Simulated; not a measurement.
## Ca_B (+1) in a 54-atom cell of BP (F-43m)

One charge state (+1) of a substitutional impurity in BP (F-43m), run in a cell of 54 host atoms with 1 B taken out and 1 Ca put in.

Program: an electronic-structure code. Level of theory: plane-wave PAW DFT, r2SCAN; relaxation and single points of a defect supercell at fixed charge in a uniform background. Results are calculated unless marked as measured.

### Step 1. Set-up

The cell holds 54 atoms: 26 B, 27 P and 1 Ca. Its edges and angles: a = 9.623 Å, b = 9.623 Å, c = 9.623 Å, α = 60.0°, β = 60.0°, γ = 60.0°. It derives from BP (space group F-43m). Nearest the centre at fractional (0.667, 0.333, 0.667): Ca47 at 0.00 Å, P22 at 1.96 Å, P40 at 1.96 Å, P24 at 1.96 Å, P28 at 1.96 Å, B41 at 3.21 Å, B35 at 3.21 Å, B29 at 3.21 Å. The cell carries charge +1.

Known beforehand: the electronic dielectric constant, 9.31, and the static one, 9.42, computed on the host (DFPT, PBEsol, on the r2SCAN cell), and a cell off the functional's own equilibrium shifts the ionic part.

The cell's shortest repeat is 9.6 Å.

The total moment is held at 2 μB.

### Step 2. Geometry, r2SCAN

Each atom starts 0.05 Å or so off its site in a random direction: a symmetric start keeps its symmetry, and would miss off-centre moves and Jahn–Teller distortions. Forces are taken on a 2×2×2 shifted mesh. The cell holds 1 electron fewer than the neutral one, with a uniform background that keeps it neutral on the whole. The moment is locked at 2 μB to get this spin state; other moments, where tried, are runs of their own.

The input, qp1_M2.relax/input.yaml:

```yaml
crystal:
  lattice:
    - [0.0, 6.80455623, 6.80455623]
    - [6.80455623, 0.0, 6.80455623]
    - [6.80455623, 6.80455623, 0.0]
  atoms:
    - { symbol: B, position: [0.0, 0.0, 0.0] }
    - { symbol: P, position: [0.25, 0.25, 0.25] }
    - { symbol: B, position: [0.0, 0.0, 0.33333333] }
    - { symbol: P, position: [0.25, 0.25, 0.58333333] }
    - { symbol: B, position: [0.0, 0.0, 0.66666667] }
    - { symbol: P, position: [0.25, 0.25, 0.91666667] }
    - { symbol: B, position: [0.0, 0.33333333, 0.0] }
    - { symbol: P, position: [0.25, 0.58333333, 0.25] }
    - { symbol: B, position: [0.0, 0.33333333, 0.33333333] }
    - { symbol: P, position: [0.25, 0.58333333, 0.58333333] }
    - { symbol: B, position: [0.0, 0.33333333, 0.66666667] }
    - { symbol: P, position: [0.25, 0.58333333, 0.91666667] }
    - { symbol: B, position: [0.0, 0.66666667, 0.0] }
    - { symbol: P, position: [0.25, 0.91666667, 0.25] }
    - { symbol: B, position: [0.0, 0.66666667, 0.33333333] }
    - { symbol: P, position: [0.25, 0.91666667, 0.58333333] }
    - { symbol: B, position: [0.0, 0.66666667, 0.66666667] }
    - { symbol: P, position: [0.25, 0.91666667, 0.91666667] }
    - { symbol: B, position: [0.33333333, 0.0, 0.0] }
    - { symbol: P, position: [0.58333333, 0.25, 0.25] }
    - { symbol: B, position: [0.33333333, 0.0, 0.33333333] }
    - { symbol: P, position: [0.58333333, 0.25, 0.58333333] }
    - { symbol: B, position: [0.33333333, 0.0, 0.66666667] }
    - { symbol: P, position: [0.58333333, 0.25, 0.91666667] }
    - { symbol: B, position: [0.33333333, 0.33333333, 0.0] }
    - { symbol: P, position: [0.58333333, 0.58333333, 0.25] }
    - { symbol: B, position: [0.33333333, 0.33333333, 0.33333333] }
    - { symbol: P, position: [0.58333333, 0.58333333, 0.58333333] }
    - { symbol: B, position: [0.33333333, 0.33333333, 0.66666667] }
    - { symbol: P, position: [0.58333333, 0.58333333, 0.91666667] }
    - { symbol: B, position: [0.33333333, 0.66666667, 0.0] }
    - { symbol: P, position: [0.58333333, 0.91666667, 0.25] }
    - { symbol: B, position: [0.33333333, 0.66666667, 0.33333333] }
    - { symbol: P, position: [0.58333333, 0.91666667, 0.58333333] }
    - { symbol: B, position: [0.33333333, 0.66666667, 0.66666667] }
    - { symbol: P, position: [0.58333333, 0.91666667, 0.91666667] }
    - { symbol: B, position: [0.66666667, 0.0, 0.0] }
    - { symbol: P, position: [0.91666667, 0.25, 0.25] }
    - { symbol: B, position: [0.66666667, 0.0, 0.33333333] }
    - { symbol: P, position: [0.91666667, 0.25, 0.58333333] }
    - { symbol: B, position: [0.66666667, 0.0, 0.66666667] }
    - { symbol: P, position: [0.91666667, 0.25, 0.91666667] }
    - { symbol: B, position: [0.66666667, 0.33333333, 0.0] }
    - { symbol: P, position: [0.91666667, 0.58333333, 0.25] }
    - { symbol: B, position: [0.66666667, 0.33333333, 0.33333333] }
    - { symbol: P, position: [0.91666667, 0.58333333, 0.58333333] }
    - { symbol: Ca, position: [0.66666667, 0.33333333, 0.66666667] }
    - { symbol: P, position: [0.91666667, 0.58333333, 0.91666667] }
    - { symbol: B, position: [0.66666667, 0.66666667, 0.0] }
    - { symbol: P, position: [0.91666667, 0.91666667, 0.25] }
    - { symbol: B, position: [0.66666667, 0.66666667, 0.33333333] }
    - { symbol: P, position: [0.91666667, 0.91666667, 0.58333333] }
    - { symbol: B, position: [0.66666667, 0.66666667, 0.66666667] }
    - { symbol: P, position: [0.91666667, 0.91666667, 0.91666667] }
  host:
    repeats: [3, 3, 3]
    atoms:
      - { symbol: B, position: [0.0, 0.0, 0.0] }
      - { symbol: P, position: [0.75, 0.75, 0.75] }
total_charge: 1
basis:
  ecutwfc: 500
  xc_grid: 2
hamiltonian:
  xc: r2scan
  pseudopotentials: { kind: paw, paw: { folder: soft_1 } }
kpoints:
  mp_grid: { grid: [2, 2, 2], shift: [0.5, 0.5, 0.5] }
magnetization:
  spin_polarized: true
  initial_magnetization: 2
  spin_locking: { lock_magnetization: hard }
scf:
  occupations: { method: fixed }
  max_iter: 100
output:
  forces: true
  charged_corrections:
    epsilon: 9.31
    static_epsilon: 9.42
    defect_position: [0.666667, 0.333333, 0.666667]
relax:
  f_tol: 0.02
  max_steps: 80
  random_displacement: { amplitude: 0.05, seed: 8350 }
checkpoint:
  write: "../qp1_M2.relax.run"
  compress: false
  write_wavefunctions: true
  write_every: 100000
```

On the command line:

```console
dft run input.yaml --threads 4 --pin off --max-ram 7536MiB --backend cpu --events-out ev --progress --plain --runs-dir out
```

Numbers of over 12 decimals in the logs are rounded to 6 here.

What it wrote:

```text
[... repeated set-up lines and file paths are left out, and long positions are rounded to six places ...]
Warning: This run holds its total moment fixed (magnetization.spin_locking.lock_magnetization: hard) and mixes its density by anderson or broyden (scf.mixing.algorithm, typed or taken by auto). [...]
Engine: dft, aarch64-unknown-linux-gnu
Pseudopotentials: kind: paw
Pseudopotential: B, paw, valence charge 3, recommended cutoff 500 eV (meta_gga), soft_1/B.paw
Pseudopotential: P, paw, valence charge 5, recommended cutoff 500 eV (meta_gga), soft_1/P.paw
Pseudopotential: Ca, paw, valence charge 10, recommended cutoff 500 eV (meta_gga), soft_1/Ca.paw
Functional definition: r2SCAN
  parameter k0 = 0.174
  parameter k1 = 0.065
  parameter a1 = 4.9479
  exchange = r2scan_x(k0 = k0, k1 = k1, a1 = a1)
  correlation = r2scan_c
Crystal: 54 atoms, lattice volume = 630.129 Å³
Basis set: ecut = 500 eV, 16049 PW (Γ), exchange–correlation on 144×144×144 points (8 copies of the dense FFT grid, shifted against one another)
Bands: 166, of which v1, the nominal top of the filled ones, is band 111 counted from 1 (110 counted from 0)
Symmetry: 1 space group operations
k-points: 4 of 8 (time reversal used)
Non-local potential: B, projectors of the file, l = 0: 2, l = 1: 2, l = 2: 1
Non-local potential: P, projectors of the file, l = 0: 2, l = 1: 2, l = 2: 1
Non-local potential: Ca, projectors of the file, l = 0: 3, l = 1: 2, l = 2: 2
PAW form: soft (Blöchl's): semilocal exchange-correlation on the pseudo side does not see the compensation charge
PAW frozen core: B, regenerated for the run's functional (the file was generated under x = pbe(κ = 0.804, μ = 0.219515), c = pbe(β = 0.066725))
PAW frozen core: P, regenerated for the run's functional (the file was generated under x = pbe(κ = 0.804, μ = 0.219515), c = pbe(β = 0.066725))
PAW frozen core: Ca, regenerated for the run's functional (the file was generated under x = pbe(κ = 0.804, μ = 0.219515), c = pbe(β = 0.066725))
PAW one-centre angular grid: B, 302 points (default); XC on 223 of its mesh's 2233 points in the sphere
PAW one-centre angular grid: P, 302 points (default); XC on 160 Gauss nodes
PAW one-centre angular grid: Ca, 302 points (default); XC on 160 Gauss nodes
Initial density: superposition of atomic densities (chi_scale 0.1, normalization cell, long waves kept (reshape's long-wave potential 0.13 eV rms))
Starting moments: Σ|m| = 2 μB on 54 of 54 sites
Initial wavefunctions: pseudopotential atomic-orbital guess
Functional: x = r2scan, c = r2scan; τ floored in thin density (d = 2e-4 eV/Å³)
SCF iter   1: F=—  HF=-26432.436714 eV  |F-HF|=—  |Δ(HF+E_count)|=         —  Δρ=5.77e-2 (↑5.77e-2 ↓5.53e-2)  dr2=2.45e2  dr2_τ=2.41e0  dr2_m=1.61e-2  M=2.000 μB ∫|m|=2.000 μB  β_m=1.20  ethr=3.10e-3  ⟨swp⟩=6.0  Hψ=5711  notcnv=0  defer=416
preconditioner: auto → Resta (q_TF=auto, 2.293 Å⁻¹)  ε∞=4.6  [insulator: Δε(μ)=0.038 eV  Ē_g=11.373 eV  n_scr=136 (ndim 8)  ℏωp=21.6 eV  f_vac=0.000  ε∞_Penn≈4.6]
spin=Collinear: Resta preconditioning applied to the charge; magnetization (m = ρ↑ − ρ↓) channel mixes plain (no charge-response kernel on spin).
SCF iter   2: F=—  HF=-26407.491591 eV  |F-HF|=—  |Δ(HF+E_count)|=    2.49e1  Δρ=3.07e-2 (↑3.03e-2 ↓3.07e-2)  dr2=2.33e1  dr2_τ=9.51e-1  dr2_m=1.11e-1  M=2.000 μB ∫|m|=2.103 μB  β_m=1.20  ethr=3.10e-3  ⟨swp⟩=5.5  Hψ=3484  notcnv=0  defer=423  κ⁻¹=1.0e0(r=1)
SCF iter   3: F=—  HF=-26406.781934 eV  |F-HF|=—  |Δ(HF+E_count)|=   7.10e-1  Δρ=2.18e-2 (↑2.17e-2 ↓2.18e-2)  dr2=1.16e1  dr2_τ=3.15e-2  dr2_m=4.66e-3  M=2.000 μB ∫|m|=2.112 μB  β_m=1.20  ethr=3.10e-3  ⟨swp⟩=3.5  Hψ=2316  notcnv=0  defer=418  κ⁻¹=1.4e-2(r=2)
SCF iter   4: F=—  HF=-26405.302824 eV  |F-HF|=—  |Δ(HF+E_count)|=    1.48e0  Δρ=7.79e-3 (↑7.56e-3 ↓7.79e-3)  dr2=1.49e0  dr2_τ=6.52e-3  dr2_m=8.44e-3  M=2.000 μB ∫|m|=2.176 μB  β_m=1.20  ethr=3.10e-3  ⟨swp⟩=3.0  Hψ=1865  notcnv=0  defer=423  κ⁻¹=2.8e-3(r=3)
SCF iter   5: F=—  HF=-26405.297363 eV  |F-HF|=—  |Δ(HF+E_count)|=   5.46e-3  Δρ=3.70e-3 (↑3.50e-3 ↓3.70e-3)  dr2=4.05e-1  dr2_τ=1.27e-3  dr2_m=1.40e-3  M=2.000 μB ∫|m|=2.128 μB  β_m=1.20  ethr=6.72e-4  ⟨swp⟩=3.0  Hψ=2056  notcnv=0  defer=424  κ⁻¹=3.9e-4(r=4)
SCF iter   6: F=—  HF=-26405.280931 eV  |F-HF|=—  |Δ(HF+E_count)|=   1.64e-2  Δρ=1.43e-3 (↑1.25e-3 ↓1.43e-3)  dr2=6.19e-2  dr2_τ=4.89e-4  dr2_m=1.49e-3  M=2.000 μB ∫|m|=2.091 μB  β_m=1.20  ethr=1.83e-4  ⟨swp⟩=3.6  Hψ=1884  notcnv=0  defer=424  κ⁻¹=6.1e-5(r=5)
SCF iter   7: F=—  HF=-26405.284845 eV  |F-HF|=—  |Δ(HF+E_count)|=   3.91e-3  Δρ=6.52e-4 (↑6.52e-4 ↓6.17e-4)  dr2=9.91e-3  dr2_τ=1.84e-4  dr2_m=2.66e-4  M=2.000 μB ∫|m|=2.097 μB  β_m=1.20  ethr=2.79e-5  ⟨swp⟩=3.6  Hψ=2292  notcnv=0  defer=424  κ⁻¹=2.0e-5(r=6)
SCF iter   8: F=—  HF=-26405.286270 eV  |F-HF|=—  |Δ(HF+E_count)|=   1.43e-3  Δρ=4.34e-4 (↑3.93e-4 ↓4.34e-4)  dr2=2.96e-3  dr2_τ=6.14e-5  dr2_m=6.04e-5  M=2.000 μB ∫|m|=2.098 μB  β_m=1.20  ethr=4.46e-6  ⟨swp⟩=3.1  Hψ=1911  notcnv=0  defer=424  κ⁻¹=3.7e-6(r=7)
SCF iter   9: F=—  HF=-26405.287091 eV  |F-HF|=—  |Δ(HF+E_count)|=   8.20e-4  Δρ=2.55e-4 (↑2.46e-4 ↓2.55e-4)  dr2=9.63e-4  dr2_τ=2.03e-5  dr2_m=9.33e-6  M=2.000 μB ∫|m|=2.100 μB  β_m=1.20  ethr=1.33e-6  ⟨swp⟩=2.5  Hψ=1862  notcnv=0  defer=424  κ⁻¹=1.4e-6(r=8)
SCF iter  10: F=—  HF=-26405.287527 eV  |F-HF|=—  |Δ(HF+E_count)|=   4.36e-4  Δρ=9.52e-5 (↑9.52e-5 ↓9.08e-5)  dr2=1.36e-4  dr2_τ=2.51e-6  dr2_m=9.07e-6  M=2.000 μB ∫|m|=2.100 μB  β_m=1.20  ethr=4.34e-7  ⟨swp⟩=3.0  Hψ=1872  notcnv=0  defer=424  κ⁻¹=9.9e-6(r=8)
SCF iter  11: F=—  HF=-26405.287589 eV  |F-HF|=—  |Δ(HF+E_count)|=   6.22e-5  Δρ=6.45e-5 (↑5.54e-5 ↓6.45e-5)  dr2=7.31e-5  dr2_τ=8.06e-7  dr2_m=2.91e-6  M=2.000 μB ∫|m|=2.100 μB  β_m=1.20  ethr=6.12e-8  ⟨swp⟩=2.9  Hψ=1849  notcnv=0  defer=424  κ⁻¹=1.6e-6(r=8)
SCF iter  12: F=—  HF=-26405.287611 eV  |F-HF|=—  |Δ(HF+E_count)|=   2.17e-5  Δρ=2.57e-5 (↑2.52e-5 ↓2.57e-5)  dr2=1.39e-5  dr2_τ=1.13e-7  dr2_m=2.58e-7  M=2.000 μB ∫|m|=2.100 μB  β_m=1.20  ethr=3.29e-8  ⟨swp⟩=3.0  Hψ=1851  notcnv=0  defer=424  κ⁻¹=1.1e-5(r=8)
SCF iter  13: F=—  HF=-26405.287614 eV  |F-HF|=—  |Δ(HF+E_count)|=   3.35e-6  Δρ=6.28e-6 (↑6.03e-6 ↓6.28e-6)  dr2=7.56e-7  dr2_τ=2.26e-8  dr2_m=7.10e-8  M=2.000 μB ∫|m|=2.100 μB  β_m=1.20  ethr=4.50e-9  ⟨swp⟩=5.0  Hψ=3590  notcnv=0  κ⁻¹=2.8e-6(r=8)
SCF iter  14: F=-26405.287614 eV  HF=-26405.287614 eV  |F-HF|=2.17e-7  |Δ(HF+E_count)|=   1.80e-7  Δρ=3.60e-6 (↑3.30e-6 ↓3.60e-6)  dr2=2.89e-7  dr2_τ=1.17e-8  dr2_m=1.18e-8  M=2.000 μB ∫|m|=2.100 μB  ethr=3.41e-10  ⟨swp⟩=3.5  Hψ=3120  notcnv=0
SCF 1 converged in 14 iterations: F = -26405.287614 eV  dr2 = 2.89e-7
[...]
relax step   9: F+E_penalty+E_count = -26419.28543961 eV  Δ(F+E_penalty+E_count) = -5.571e-3 eV  max|allowed force component| = 1.879e-1 eV/Å  Δτ_max = 0.0824 Å  (9 SCF iters, dr2 threshold 2.29e-6 eV, accepted)
relax step  10: F+E_penalty+E_count = -26419.29197944 eV  Δ(F+E_penalty+E_count) = -6.540e-3 eV  max|allowed force component| = 2.290e-2 eV/Å  Δτ_max = 0.0508 Å  (7 SCF iters, dr2 threshold 3.53e-5 eV, accepted)
relax step  11: F+E_penalty+E_count = -26419.29198024 eV  Δ(F+E_penalty+E_count) = -8.038e-7 eV  max|allowed force component| = 2.276e-2 eV/Å  Δτ_max = 0.0000 Å  (5 SCF iters, accepted)
relax step  12: F+E_penalty+E_count = -26419.29215081 eV  Δ(F+E_penalty+E_count) = -1.706e-4 eV  max|allowed force component| = 2.647e-2 eV/Å  Δτ_max = 0.0229 Å  (9 SCF iters, accepted)
relax step  13: F+E_penalty+E_count = -26419.29245480 eV  Δ(F+E_penalty+E_count) = -3.040e-4 eV  max|allowed force component| = 4.650e-3 eV/Å  Δτ_max = 0.0106 Å  (8 SCF iters, dr2 threshold 6.92e-7 eV, accepted)
iter 1 solved again at ethr=7.11e-12 eV; its pass at ethr=3.10e-3 eV (dr2=1.58e-8 eV) is discarded
SCF iter   1: F=—  HF=-26419.292455 eV  |F-HF|=—  |Δ(HF+E_count)|=         —  Δρ=1.02e-6 (↑9.74e-7 ↓1.02e-6)  dr2=1.58e-8  dr2_τ=2.12e-10  dr2_m=8.44e-10  M=2.000 μB ∫|m|=2.099 μB  β_m=1.20  ethr=7.11e-12  ⟨swp⟩=1.0  Hψ=3128  notcnv=0  defer=423
SCF iter   2: F=-26419.292455 eV  HF=-26419.292455 eV  |F-HF|=2.65e-9  |Δ(HF+E_count)|=   6.65e-9  Δρ=7.20e-7 (↑6.87e-7 ↓7.20e-7)  dr2=8.75e-9  dr2_τ=9.46e-11  dr2_m=9.84e-11  M=2.000 μB ∫|m|=2.099 μB  ethr=7.11e-12  ⟨swp⟩=2.0  Hψ=3205  notcnv=0
SCF 14 converged in 2 iterations: F = -26419.292455 eV  dr2 = 8.75e-9
relax step  14: F+E_penalty+E_count = -26419.29245480 eV  Δ(F+E_penalty+E_count) = -3.969e-9 eV  max|allowed force component| = 4.651e-3 eV/Å  Δτ_max = 0.0000 Å  (2 SCF iters, accepted)
NSCF: frozen V_eff on 4 k-points
the band table was solved once a step of the walk had ended and its energy, with any forces and stress, was formed, with the checks that follow a solve (7978 applications of the Hamiltonian). They found nothing against the state; [...]
iter 1 solved again at ethr=3.94e-12 eV; its pass at ethr=3.10e-3 eV (dr2=8.75e-9 eV) is discarded
SCF iter   1: F=—  HF=-26419.292455 eV  |F-HF|=—  |Δ(HF+E_count)|=         —  Δρ=7.19e-7 (↑6.87e-7 ↓7.19e-7)  dr2=8.74e-9  dr2_τ=9.47e-11  dr2_m=9.94e-11  M=2.000 μB ∫|m|=2.099 μB  β_m=1.20  ethr=3.94e-12  ⟨swp⟩=1.0  Hψ=3688  notcnv=0
SCF iter   2: F=-26419.292455 eV  HF=-26419.292455 eV  |F-HF|=1.99e-9  |Δ(HF+E_count)|=   2.23e-9  Δρ=5.26e-7 (↑5.16e-7 ↓5.26e-7)  dr2=4.66e-9  dr2_τ=5.00e-11  dr2_m=1.14e-11  M=2.000 μB ∫|m|=2.099 μB  ethr=3.94e-12  ⟨swp⟩=2.6  Hψ=2261  notcnv=0
SCF 15 converged in 2 iterations: F = -26419.292455 eV  dr2 = 4.66e-9
NSCF: frozen V_eff on 4 k-points
the band table was solved once a step of the walk had ended and its energy, with any forces and stress, was formed, with the checks that follow a solve (4948 applications of the Hamiltonian). They found nothing against the state; [...]
SCF converged after 2 iterations
Stability not checked: this state was not tested for a lower state beside it, because the mixer in use, unlike msr1, does not test its closes by its own steps (another_mixer; see scf.mixing.algorithm and scf.lower_state_search)
Magnetization: 2.0000 μB (112.0000 up, 110.0000 down)
Absolute magnetization: 2.1012 μB (∫|ρ↑−ρ↓|, with the PAW one-centre terms)
Spin contamination: 0.0116 ħ² per cell (⟨S²⟩ above its minimum at these occupations)
Per-site moments (μB) at R_I (Å): [(0.00131143, 0.808112), (0.018545, 0.797202), (0.00159955, 0.808026), [... 51 left out ...]
Free energy (F): -26419.292455 eV
Harris-Foulkes:  -26419.292455 eV  (|F-HF|=1.99e-9)
Internal energy: -26419.292455 eV  (E = F + TS)
E sigma→0 (E₀):  -26419.292455 eV
Fermi energy:    9.827010 (↑ 9.850748, ↓ 9.629359) eV
--- Per-component energies (eV) ---
  E_band       = 434.676079
  E_kinetic    = 3476.967810
  E_local      = -2330.058033  (includes V_loc(G=0)·N_el)
  E_nonlocal   = 1133.246989
  E_hartree    = 718.323217
  E_xc         = -2834.602488
  E_vxc        = -3079.880704  (∫ρ·V_xc dr)
  E_paw        = -18224.501079  (= ΣΔE_a)
  E_vpaw       = -344.470765  (= ΣTr[D̂ρ^β])
  E_aug_tail   = 0.000003  (compensation charges beyond the density's cutoff)
  E_vtau       = 142.224323  (kinetic-family band-sum trace: ∫τ·v_τ [+ j·A + Jᵃ·Aᵃ] dr)
  E_ewald      = -8355.515969
  E_core_change = -3.152904  (= ΣΔE_core)
  E_smearing   = -0.000000  (= −TS)
  E_closure    = 0.000000  (closes the sum)
  E_deformation_potential = 16.719529  (in the stress; not in F)
  Σ components = -26419.292455   (vs F -26419.292455, Δ=0.00e0)
--- Forces (eV/Å), atoms counted from 1 ---
  atom   1  B      0.00039248     0.00000681    -0.00017973
  atom   2  P      0.00113896     0.00147152     0.00082951
  [... 19 atoms left out ...]
  atom  22  P      0.00117019    -0.00004411     0.00030791
  [... 1 atom left out ...]
  atom  24  P      0.00184299     0.00063427     0.00002586
  atom  25  B      0.00053772    -0.00114246     0.00105688
  [... 2 atoms left out ...]
  atom  28  P     -0.00224833     0.00038078    -0.00477773
  atom  29  B     -0.00016496    -0.00034685     0.00076653
  [... 5 atoms left out ...]
  atom  35  B     -0.00121208     0.00023521    -0.00043181
  [... 4 atoms left out ...]
  atom  40  P     -0.00074840    -0.00097590    -0.00213357
  atom  41  B      0.00006787     0.00010132     0.00091918
  [... 3 atoms left out ...]
  atom  45  B      0.00114374     0.00084627     0.00101454
  [... 1 atom left out ...]
  atom  47  Ca    -0.00188006    -0.00297023     0.00420617
  [... 7 atoms left out ...]
  max |Σ_I F_I| component: 6.75e-3 eV/Å
--- Charged-cell corrections in eV (Makov–Payne, q = +1.000 e, ε = 9.420) ---
  F (periodic)     = -26419.292455  (uncorrected; the corrections below are reported, never added to it)
  E_corr1          = +0.257494  (monopole, q²α_M/2εL)
  F Makov-Payne    = -26419.034961  (F + E_corr1; no measured alignment; for a localised charge, not one spread in a band: unchecked)
  no potential alignment in this run, which stands beside a crystal: run the host's input off dft write-host-input, and read the two finished runs by dft place-levels (neither reads a slab, a wire or a sheet, whose cell leaves a vacuum)
--- Band table (eV; the first three rows and the last of 8) ---
  k-point 0 ↑: bands = ["-31.9286", "-12.5263", "-12.2639", "-12.2587", [... 158 left out ...] "16.0399", "16.1696", "16.2624", "16.4379"]
  k-point 1 ↑: bands = ["-31.9286", "-12.5263", "-12.2640", "-12.2588", [... 158 left out ...] "15.7947", "15.8432", "15.9642", "16.0039"]
  [... further k-points left out ...]
--- Relaxed structure (14 steps of the walk, 14 accepted, 0 SCFs on fresh bases) ---
  F+E_penalty+E_count = -26419.29245480 eV   max|allowed force component| = 4.651e-3 eV/Å
  atoms:
    - { symbol: B, position: [0.001644, 0.002259, -0.001643] }
    - { symbol: P, position: [0.245721, 0.251771, 0.252911] }
    [... 19 atoms left out ...]
    - { symbol: P, position: [0.555117, 0.221676, 0.535259] }
    [... 1 atom left out ...]
    - { symbol: P, position: [0.558094, 0.224667, 1.012935] }
    - { symbol: B, position: [0.328715, 0.336070, 0.005023] }
    [... 2 atoms left out ...]
    - { symbol: P, position: [0.583480, 0.599708, 0.574843] }
    - { symbol: B, position: [0.327858, 0.335951, 0.662778] }
    [... 5 atoms left out ...]
    - { symbol: B, position: [0.335614, 0.667511, 0.664718] }
    [... 4 atoms left out ...]
    - { symbol: P, position: [0.931888, 0.250193, 0.575387] }
    - { symbol: B, position: [0.669421, -0.005333, 0.662832] }
    [... 3 atoms left out ...]
    - { symbol: B, position: [0.675571, 0.342290, 0.319101] }
    [... 1 atom left out ...]
    - { symbol: Ca, position: [0.609275, 0.278177, 0.719334] }
    [... 7 atoms left out ...]
```

Run time: 15 min. Hardware: 4 threads of Arm Neoverse V1, shared host; peak memory 3.6 GiB.

Relaxation path:

```csv
step,energy less that of the first step (eV),largest force component (eV/Å)
1,0.0000,9.4211
2,-8.3636,5.2216
3,-12.5325,1.8327
4,-13.5132,0.4936
5,-13.6770,0.3457
6,-13.8163,0.4993
7,-13.9899,0.1544
8,-13.9923,0.1549
9,-13.9978,0.1879
10,-14.0044,0.0229
11,-14.0044,0.0228
12,-14.0045,0.0265
13,-14.0048,0.0046
14,-14.0048,0.0047
```

The atoms that moved most (Å, from the sites as typed, ahead of the random displacement, the mean shift of all atoms taken out):

```csv
atom,dx,dy,dz,length
P22,-0.517,-0.516,-0.382,0.824
P24,0.486,0.487,-0.341,0.768
Ca47,-0.014,-0.029,-0.763,0.763
P28,0.057,-0.053,0.115,0.139
B43,0.042,0.042,0.124,0.138
B45,-0.033,-0.033,0.125,0.133
P40,-0.050,0.053,0.108,0.130
B29,-0.006,-0.060,-0.016,0.063
```

The largest force component ends at 0.0047 eV/Å, within the tolerance of 0.02 eV/Å. The energy fell by 14.00 eV, counted from the randomly displaced start.

Neighbours of Ca47 at the end:

```csv
atom,distance (Å)
P22,2.424
P24,2.428
P28,2.616
P40,2.620
B29,2.758
B41,2.768
B25,2.786
B37,2.797
```

(Continued in part 2 of 2.)

[Logs are printed without paths, hosts, clocks, repeated set-up lines and the standing remarks that a program may print on its own settings, such as how far it seeks lower states.]

[Hosts, paths, dates, database ids (printed as entryN), source tags and the programs' standing remarks are cut or masked in the printed files.]

[A defect's name tells the site on which it was built; relaxed atoms can leave that site.]

[For some hosts the program warned that the k-mesh of the response run may be too coarse for force constants and the static dielectric constant; such warnings are not shown here.]
